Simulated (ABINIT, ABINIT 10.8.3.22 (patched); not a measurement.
**Ca2FeH6 (Fm-3m): G0W0 on several meshes in ABINIT**

Wanted: mesh dependence and cost of G0W0 for Ca2FeH6 (Fm-3m).

Calculated with ABINIT 10.8.3.22 (patched build); LDA and many-body steps on it, plane waves.

## (1) Set-up

The structure is cubic, space group Fm-3m (No. 225). The conventional cell has a = 6.992 Å, b = 6.992 Å, c = 6.992 Å, α = 90.00°, β = 90.00°, γ = 90.00°. Ca has 12 H at 2.48 Å nearest. Nearest to Fe lie 6 H at 1.59 Å. Nearest to H lie 1 Fe at 1.59 Å and 4 H at 2.25 Å and 4 Ca at 2.48 Å. Farther neighbours are not listed.

Structure file:

```cif
data_structure
_symmetry_space_group_name_H-M 'P 1'
_symmetry_Int_Tables_number 1
_cell_length_a 4.9442
_cell_length_b 4.9442
_cell_length_c 4.9442
_cell_angle_alpha 60.000
_cell_angle_beta 60.000
_cell_angle_gamma 60.000
_cell_volume 85.46
loop_
_atom_site_label
_atom_site_type_symbol
_atom_site_fract_x
_atom_site_fract_y
_atom_site_fract_z
_atom_site_occupancy
Ca1 Ca 0.25000 0.25000 0.25000 1
Ca2 Ca 0.75000 0.75000 0.75000 1
Fe3 Fe 0.00000 0.00000 0.00000 1
H4 H 0.77197 0.22803 0.22803 1
H5 H 0.22803 0.77197 0.77197 1
H6 H 0.22803 0.77197 0.22803 1
H7 H 0.77197 0.22803 0.77197 1
H8 H 0.22803 0.22803 0.77197 1
H9 H 0.77197 0.77197 0.22803 1
```

The cell and positions are those that the Materials Project relaxed with its own functionals (PBE, PBE+U or r2SCAN), kept fixed.

## (2) Empty states on the mesh, 2×2×2 mesh, 173 bands

This step: ABINIT 10.8.3.22 (patched build); DFT, LDA, plane waves, norm-conserving pseudopotentials.

The sums over transitions need many empty states on a uniform mesh; this step solves for them.

run.abi

```
acell 3*1.0 Angstrom
rprim 
  0.000000000000 3.496077550000 3.496077550000
  3.496077550000 0.000000000000 3.496077550000
  3.496077550000 3.496077550000 0.000000000000
ntypat 3
znucl 20 26 1
natom 9
typat 1 1 2 3 3 3 3 3 3
xred 
  0.250000000000 0.250000000000 0.250000000000
  0.750000000000 0.750000000000 0.750000000000
  0.000000000000 0.000000000000 0.000000000000
  0.771967350000 0.228032650000 0.228032650000
  0.228032650000 0.771967350000 0.771967350000
  0.228032650000 0.771967350000 0.228032650000
  0.771967350000 0.228032650000 0.771967350000
  0.228032650000 0.228032650000 0.771967350000
  0.771967350000 0.771967350000 0.228032650000
pp_dirpath "pseudos"
pseudos "Ca.upf, Fe.upf, H.upf"
ecut 39
ngkpt 2 2 2
nshiftk 1
shiftk 0 0 0
kptopt 1
chksymbreak 0
iscf -2
irdden 1
istwfk *1
nband 173
nbdbuf 14
tolwfr 1e-09
nstep 60
prtvol 0
indata_prefix "in"
outdata_prefix "out"
tmpdata_prefix "tmp"
```

Started as:

```bash
> abinit run.abi > log
```

Numbers of over 12 decimals in the logs are rounded to 6 here.

Output:

```text
.Version 10.8.3.22 of ABINIT. v10.8.2 released Aug 2026.

 Symmetries : space group Fm -3 m (#225); Bravais cF (face-center cubic)
[... echo of the input left out ...]
== DATASET  1 ==================================================================
-   mpi_nproc: 1, omp_nthreads: -1 (-1 if OMP is not activated)

--- !DatasetInfo
iteration_state: {dtset: 1, }
dimensions: {natom: 9, nkpt: 3, mband: 173, nsppol: 1, nspinor: 1, nspden: 1, mpw: 6754, }
cutoff_energies: {ecut:  39.0, pawecutdg:  -1.0, }
[...]
2.60801    2.60801    2.67302    2.67302    2.67302    2.68606    2.68618    2.68618
   2.76278    2.78285    2.78285    2.78285    2.78933    2.83118    2.83118    2.83179
   2.84160    2.84160    2.84382    2.85719    2.85720
 prteigrs : prtvol=0 or 1, do not print more k-points.

== END DATASET(S) ==============================================================
================================================================================

 -outvars: echo values of variables after computation  --------
            nband         173
             nkpt           3
          spgroup         225
 [... the other variables as echoed above ...]

 Calculation completed.
```

It took 2.1 min on 1 MPI rank of Arm Neoverse V1, shared host; peak memory 0.13 GiB.

Numbers from this step:

```yaml
gap: 1.215 eV
k_of_the_valence_top: 0.5, 0.5, 0
k_of_the_conduction_bottom: 0.5, 0.5, 0
least_direct_gap: 1.215 eV
k_points_computed: 3
lowest_point_of_the_top_converged_band_above_the_valence_top: 68.3128 eV
```

On this mesh the gap is 1.215 eV.

The density comes from a self-consistent run that is not shown.

## (3) Screening, 2×2×2 mesh, 77 bands, screening to 114.3 eV

The RPA dielectric matrix is built and inverted for each q.

This step: RPA screening on LDA, plane waves, norm-conserving pseudopotentials.

run.abi, as its differences from that of step 2:

```diff
@@ -27,10 +27,11 @@
 chksymbreak 0
-iscf -2
-irdden 1
 istwfk *1
-nband 173
-nbdbuf 14
-tolwfr 1e-09
-nstep 60
-prtvol 0
+occopt 1
+irdwfk 1
+optdriver 3
+nband 77
+ecuteps 4.2
+inclvkb 2
+awtr 1
+symchi 1
 indata_prefix "in"
```

Started as:

```bash
> abinit run.abi > log
```

Output:

```text
.Version 10.8.3.22 of ABINIT. v10.8.2 released Aug 2026.

 Symmetries : space group Fm -3 m (#225); Bravais cF (face-center cubic)
[... echo of the input left out ...]
== DATASET  1 ==================================================================
-   mpi_nproc: 1, omp_nthreads: -1 (-1 if OMP is not activated)

--- !DatasetInfo
iteration_state: {dtset: 1, }
dimensions: {natom: 9, nkpt: 3, mband: 77, nsppol: 1, nspinor: 1, nspden: 1, mpw: 6754, }
cutoff_energies: {ecut:  39.0, pawecutdg:  -1.0, }
electrons: {nelect:   4.20000000E+01, charge:   0.00000000E+00, occopt:   1.00000000E+00, tsmear:   1.00000000E-02, }

 SCREENING: Calculation of the susceptibility and dielectric matrices

 Based on a program developped by R.W. Godby, V. Olevano, G. Onida, and L. Reining.
 Incorporated in ABINIT by V. Olevano, G.-M. Rignanese, and M. Torrent.
.Using double precision arithmetic ; gwpc =  8

[... cell and pseudopotentials left out ...]
--------------------------------------------------------------------------------

 ==== K-mesh for the wavefunctions ====
 Number of points in the irreducible wedge :     3
[... list of points left out ...]
 Together with 48 symmetry operations and time-reversal symmetry
 yields     8 points in the full Brillouin Zone.

 ==== Q-mesh for the screening function ====
 Number of points in the irreducible wedge :     3
[... list of points left out ...]
 Together with 48 symmetry operations and time-reversal symmetry
 yields     8 points in the full Brillouin Zone.

 setmesh: FFT mesh size selected  =    36x   36x   36
          total number of points  =        46656

 vcoul_init : cutoff-mode = AUXILIARY_FUNCTION
 q-points for optical limit:   1
     1)      0.000010    0.000020    0.000030

- screening: taking advantage of time-reversal symmetry
- Maximum band index for partially occupied states nbvw = 21
- Remaining bands to be divided among processors   nbcw = 56
- Number of bands treated by each node ~56

 Number of electrons calculated from density =   42.0000; Expected =   42.0000
 average of density, n =  0.072825
 r_s =    1.4855
 omega_plasma =   26.0313 [eV]

 calculating chi0 at frequencies [eV] :
  1    0.000000E+00    0.000000E+00
  2    0.000000E+00    2.603127E+01

--------------------------------------------------------------------------------
  q-point number  1        q = ( 0.000000, 0.000000, 0.000000) [r.l.u.]
--------------------------------------------------------------------------------
[... chi0 elements left out ...]
 For q-point:  0.000010 0.000020 0.000030
  dielectric constant =   5.0480
  dielectric constant without local fields =   5.9171

  Average fulfillment of the sum rule on Im[epsilon] for q-point    1 :     44.52  [%]
[... wings left out ...]
  q-point number  2        q = ( 0.500000, 0.000000, 0.000000) [r.l.u.]
--------------------------------------------------------------------------------
[... chi0 elements left out ...]
  Average fulfillment of the sum rule on Im[epsilon] for q-point    2 :     51.26  [%]

 [... 1 further q-points ...]
```

Elapsed: 27 s, on 1 MPI rank; peak memory 0.33 GiB.

Numbers from this step:

```yaml
eps_infinity_with_local_fields_on_this_mesh_along_the_program_s_q_direction: 5.048
the_same_without_local_fields: 5.917
plasma_frequency: 26.03 eV
plane_waves_in_the_screening_matrix: 259
```

Local fields lower ε∞ by 15 %. On a Γ-centred mesh this coarse the value itself is usually too large, while a short band sum pulls it down.

## (4) 2×2×2

The self-energy is evaluated for the states that the input lists, and the levels follow from it, in one-shot runs by the linearised quasiparticle equation.

This step: G0W0 on LDA, plane waves, norm-conserving pseudopotentials.

run.abi, as its differences from that of step 3:

```diff
@@ -30,8 +30,17 @@
 irdwfk 1
-optdriver 3
+optdriver 4
 nband 77
+gwcalctyp 0
+ecutsigx 39
+symsigma 1
+nkptgw 2
+kptgw 
+  0.5000000000 0.5000000000 0.0000000000
+  0.0000000000 0.0000000000 0.0000000000
+bdgw 
+  20 23
+  19 23
 ecuteps 4.2
-inclvkb 2
-awtr 1
-symchi 1
+irdscr 1
+ppmodel 1
 indata_prefix "in"
```

Started as:

```bash
> abinit run.abi > log
```

Output:

```text
.Version 10.8.3.22 of ABINIT. v10.8.2 released Aug 2026.

 Symmetries : space group Fm -3 m (#225); Bravais cF (face-center cubic)
[... echo of the input left out ...]
== DATASET  1 ==================================================================
-   mpi_nproc: 1, omp_nthreads: -1 (-1 if OMP is not activated)

--- !DatasetInfo
iteration_state: {dtset: 1, }
dimensions: {natom: 9, nkpt: 3, mband: 77, nsppol: 1, nspinor: 1, nspden: 1, mpw: 6754, }
cutoff_energies: {ecut:  39.0, pawecutdg:  -1.0, }
electrons: {nelect:   4.20000000E+01, charge:   0.00000000E+00, occopt:   1.00000000E+00, tsmear:   1.00000000E-02, }

 SIGMA: Calculation of the GW corrections

 Based on a program developped by R.W. Godby, V. Olevano, G. Onida, and L. Reining.
 Incorporated in ABINIT by V. Olevano, G.-M. Rignanese, and M. Torrent.
.Using double precision arithmetic ; gwpc =  8

[... cell and pseudopotentials left out ...]
--------------------------------------------------------------------------------

 ==== K-mesh for the wavefunctions ====
 Number of points in the irreducible wedge :     3
[... list of points left out ...]
 Together with 48 symmetry operations and time-reversal symmetry
 yields     8 points in the full Brillouin Zone.

 ==== Q-mesh for screening function ====
 Number of points in the irreducible wedge :     3
[... list of points left out ...]
 Together with 48 symmetry operations and time-reversal symmetry
 yields     8 points in the full Brillouin Zone.

 vcoul_init : cutoff-mode = AUXILIARY_FUNCTION
 q-points for optical limit:   1
     1)      0.000010    0.000020    0.000030
 setmesh: FFT mesh size selected  =    54x   54x   54
          total number of points  =       157464

 Number of electrons calculated from density =   42.0000; Expected =   42.0000
 average of density, n =  0.072825
 r_s =    1.4855
 omega_plasma =   26.0313 [eV]

 === KS Band Gaps ===
  >>>> For spin  1
   Minimum direct gap =   1.2148 [eV], located at k-point      :   0.5000  0.5000  0.0000
   Fundamental gap    =   1.2148 [eV], Top of valence bands at :   0.5000  0.5000  0.0000
                                       Bottom of conduction at :   0.5000  0.5000  0.0000
 SIGMA fundamental parameters:
 PLASMON POLE MODEL  1
 number of plane-waves for SigmaX                 6735
 number of plane-waves for SigmaC and W            259
 number of plane-waves for wavefunctions          6735
 number of bands                                    77
 number of independent spin polarizations            1
 number of spinorial components                      1
 number of k-points in IBZ                           3
 number of q-points in IBZ                           3
 number of symmetry operations                      48
 number of k-points in BZ                            8
 number of q-points in BZ                            8
 number of frequencies for dSigma/dE                 9
 frequency step for dSigma/dE [eV]                0.25
 number of omega for Sigma on real axis              0
 max omega for Sigma on real axis  [eV]           0.00
 zcut for avoiding poles [eV]                     0.10

 EPSILON^-1 parameters (SCR file):
 dimension of the eps^-1 matrix on file            259
 dimension of the eps^-1 matrix used               259
 number of plane-waves for wavefunctions          6735
 number of bands                                    77
 number of q-points in IBZ                           3
 number of frequencies                               2
 number of real frequencies                          1
 number of imag frequencies                          1

 matrix elements of self-energy operator (all in [eV])

 Perturbative Calculation

--- !SelfEnergy_ee
iteration_state: {dtset: 1, }
kpoint     : [   0.500,    0.500,    0.000, ]
spin       : 1
KS_gap     :    1.215
QP_gap     :    2.328
Delta_QP_KS:    1.113
data: !SigmaeeData |
     Band     E0 <VxcDFT>   SigX SigC(E0)      Z dSigC/dE  Sig(E)    E-E0       E
       20   4.782 -24.523 -29.139   5.674   0.720  -0.389 -23.761   0.762   5.543
       21   4.782 -24.523 -29.139   5.674   0.720  -0.389 -23.761   0.762   5.543
       22   5.997 -20.625 -14.561  -3.625   0.769  -0.301 -18.750   1.875   7.872
       23   7.631 -12.800  -6.297  -3.877   0.822  -0.217 -10.642   2.158   9.789

--- !SelfEnergy_ee
iteration_state: {dtset: 1, }
kpoint     : [   0.000,    0.000,    0.000, ]
spin       : 1
KS_gap     :    2.759
QP_gap     :    4.207
Delta_QP_KS:    1.448
data: !SigmaeeData |
     Band     E0 <VxcDFT>   SigX SigC(E0)      Z dSigC/dE  Sig(E)    E-E0       E
       19   4.716 -24.137 -28.835   5.660   0.720  -0.389 -23.445   0.693   5.409
       20   4.716 -24.137 -28.835   5.660   0.720  -0.389 -23.445   0.693   5.409
       21   4.716 -24.137 -28.835   5.660   0.720  -0.389 -23.445   0.693   5.409
       22   7.475 -19.325 -12.293  -4.263   0.773  -0.294 -17.184   2.141   9.616
       23   7.475 -19.325 -12.293  -4.263   0.773  -0.294 -17.184   2.141   9.616

== END DATASET(S) ==============================================================
================================================================================

 -outvars: echo values of variables after computation  --------
           etotal      0.0000000000E+00
            nband          77
             nkpt           3
          spgroup         225
 [... the other variables as echoed above ...]

 Calculation completed.
```

Run time: 13 s. Hardware: 1 MPI rank; peak memory 0.34 GiB.

Numbers from this step:

| Property | Result |
| --- | --- |
| G0W0 gap on the points computed | 2.329 eV |
| starting gap on the mesh | 1.215 eV |
| k of the valence top | 0.5, 0.5, 0 |
| k of the conduction bottom | 0.5, 0.5, 0 |
| Z at the valence top | 0.72 |
| Z at the conduction bottom | 0.769 |
| least direct G0W0 gap on the computed points | 2.329 eV |

The gap on the mesh goes from 1.21 eV to 2.33 eV, a correction of +1.11 eV.

## (5) Empty states on the mesh, 4×4×4 mesh, 83 bands

This step: DFT, LDA, plane waves, norm-conserving pseudopotentials.

run.abi, as its differences from that of step 4:

```diff
@@ -22,3 +22,3 @@
 ecut 39
-ngkpt 2 2 2
+ngkpt 4 4 4
 nshiftk 1
@@ -27,20 +27,10 @@
 chksymbreak 0
+iscf -2
+irdden 1
 istwfk *1
-occopt 1
-irdwfk 1
-optdriver 4
-nband 77
-gwcalctyp 0
-ecutsigx 39
-symsigma 1
-nkptgw 2
-kptgw 
-  0.5000000000 0.5000000000 0.0000000000
-  0.0000000000 0.0000000000 0.0000000000
-bdgw 
-  20 23
-  19 23
-ecuteps 4.2
-irdscr 1
-ppmodel 1
+nband 83
+nbdbuf 6
+tolwfr 1e-09
+nstep 60
+prtvol 0
 indata_prefix "in"
```

Started as:

```bash
> abinit run.abi > log
```

Output:

```text
.Version 10.8.3.22 of ABINIT. v10.8.2 released Aug 2026.

 Symmetries : space group Fm -3 m (#225); Bravais cF (face-center cubic)
[... echo of the input left out ...]
== DATASET  1 ==================================================================
-   mpi_nproc: 1, omp_nthreads: -1 (-1 if OMP is not activated)

--- !DatasetInfo
iteration_state: {dtset: 1, }
dimensions: {natom: 9, nkpt: 8, mband: 83, nsppol: 1, nspinor: 1, nspden: 1, mpw: 6754, }
cutoff_energies: {ecut:  39.0, pawecutdg:  -1.0, }
[...]
1.16235    1.16235    1.17989    1.17989    1.18369    1.34062    1.34062    1.34062
   1.34365    1.37128    1.37128    1.37128    1.42991    1.42991    1.42991    1.46841
   1.46846    1.49587    1.49587
 prteigrs : prtvol=0 or 1, do not print more k-points.

== END DATASET(S) ==============================================================
================================================================================

 -outvars: echo values of variables after computation  --------
            nband          83
             nkpt           8
          spgroup         225
 [... the other variables as echoed above ...]

 Calculation completed.
```

It took 2.1 min on 1 MPI rank; peak memory 0.14 GiB.

Numbers from this step:

```yaml
gap: 1.206 eV
k_of_the_valence_top: -0.25, 0.5, 0.25
k_of_the_conduction_bottom: 0.5, 0.5, 0
least_direct_gap: 1.215 eV
k_points_computed: 8
lowest_point_of_the_top_converged_band_above_the_valence_top: 33.94 eV
```

On this mesh the gap is 1.206 eV.

## (6) Screening, 4×4×4 mesh, 77 bands, screening to 114.3 eV

This step: RPA screening on LDA, plane waves, norm-conserving pseudopotentials.

run.abi, as its differences from that of step 5:

```diff
@@ -27,10 +27,11 @@
 chksymbreak 0
-iscf -2
-irdden 1
 istwfk *1
-nband 83
-nbdbuf 6
-tolwfr 1e-09
-nstep 60
-prtvol 0
+occopt 1
+irdwfk 1
+optdriver 3
+nband 77
+ecuteps 4.2
+inclvkb 2
+awtr 1
+symchi 1
 indata_prefix "in"
```

Started as:

```bash
> abinit run.abi > log
```

Output:

```text
.Version 10.8.3.22 of ABINIT. v10.8.2 released Aug 2026.

 Symmetries : space group Fm -3 m (#225); Bravais cF (face-center cubic)
[... echo of the input left out ...]
== DATASET  1 ==================================================================
-   mpi_nproc: 1, omp_nthreads: -1 (-1 if OMP is not activated)

--- !DatasetInfo
iteration_state: {dtset: 1, }
dimensions: {natom: 9, nkpt: 8, mband: 77, nsppol: 1, nspinor: 1, nspden: 1, mpw: 6754, }
cutoff_energies: {ecut:  39.0, pawecutdg:  -1.0, }
electrons: {nelect:   4.20000000E+01, charge:   0.00000000E+00, occopt:   1.00000000E+00, tsmear:   1.00000000E-02, }

 SCREENING: Calculation of the susceptibility and dielectric matrices

 Based on a program developped by R.W. Godby, V. Olevano, G. Onida, and L. Reining.
 Incorporated in ABINIT by V. Olevano, G.-M. Rignanese, and M. Torrent.
.Using double precision arithmetic ; gwpc =  8

[... cell and pseudopotentials left out ...]
--------------------------------------------------------------------------------

 ==== K-mesh for the wavefunctions ====
 Number of points in the irreducible wedge :     8
[... list of points left out ...]
 Together with 48 symmetry operations and time-reversal symmetry
 yields    64 points in the full Brillouin Zone.

 ==== Q-mesh for the screening function ====
 Number of points in the irreducible wedge :     8
[... list of points left out ...]
 Together with 48 symmetry operations and time-reversal symmetry
 yields    64 points in the full Brillouin Zone.

 setmesh: FFT mesh size selected  =    36x   36x   36
          total number of points  =        46656

 vcoul_init : cutoff-mode = AUXILIARY_FUNCTION
 q-points for optical limit:   1
     1)      0.000010    0.000020    0.000030

- screening: taking advantage of time-reversal symmetry
- Maximum band index for partially occupied states nbvw = 21
- Remaining bands to be divided among processors   nbcw = 56
- Number of bands treated by each node ~56

 Number of electrons calculated from density =   42.0000; Expected =   42.0000
 average of density, n =  0.072825
 r_s =    1.4855
 omega_plasma =   26.0313 [eV]

 calculating chi0 at frequencies [eV] :
  1    0.000000E+00    0.000000E+00
  2    0.000000E+00    2.603127E+01

--------------------------------------------------------------------------------
  q-point number  1        q = ( 0.000000, 0.000000, 0.000000) [r.l.u.]
--------------------------------------------------------------------------------
[... chi0 elements left out ...]
 For q-point:  0.000010 0.000020 0.000030
  dielectric constant =   4.7757
  dielectric constant without local fields =   5.5792

  Average fulfillment of the sum rule on Im[epsilon] for q-point    1 :     44.39  [%]
[... wings left out ...]
  q-point number  2        q = ( 0.250000, 0.000000, 0.000000) [r.l.u.]
--------------------------------------------------------------------------------
[... chi0 elements left out ...]
  Average fulfillment of the sum rule on Im[epsilon] for q-point    2 :     55.98  [%]

 [... 6 further q-points ...]
```

The job ended after 3.5 min (1 MPI rank; peak memory 0.65 GiB).

This step gave:

```
ε∞ with local fields, on this mesh, along the program's q direction : 4.776
the same without local fields                                       : 5.579
plasma frequency                                                    : 26.03 eV
plane waves in the screening matrix                                 : 259
```

(Part 1 of 2 ends here.)

[Paths, hosts, dates, memory and timing lines, banners, echoed tables and standing remarks are left out of the program output.]

[Logs are printed without paths, hosts, clocks, repeated set-up lines and the standing remarks that a program may print on its own settings, such as how far it seeks lower states.]

[Runs of the session that timed out or met a known fault of the program may be left out.]

[Hosts, paths, dates, database ids (printed as entryN), source tags and the programs' standing remarks are cut or masked in the printed files.]

[G0W0 gaps are taken among the corrected bands and points alone; a level outside them can change the order at an edge.]

[Where the unnamed code stands beside ABINIT at settings called matched, ABINIT's density can come from a denser mesh and the files from another edition; pairs whose starting gaps differed by over 0.03 eV were left out, so agreement reads better than it is.]
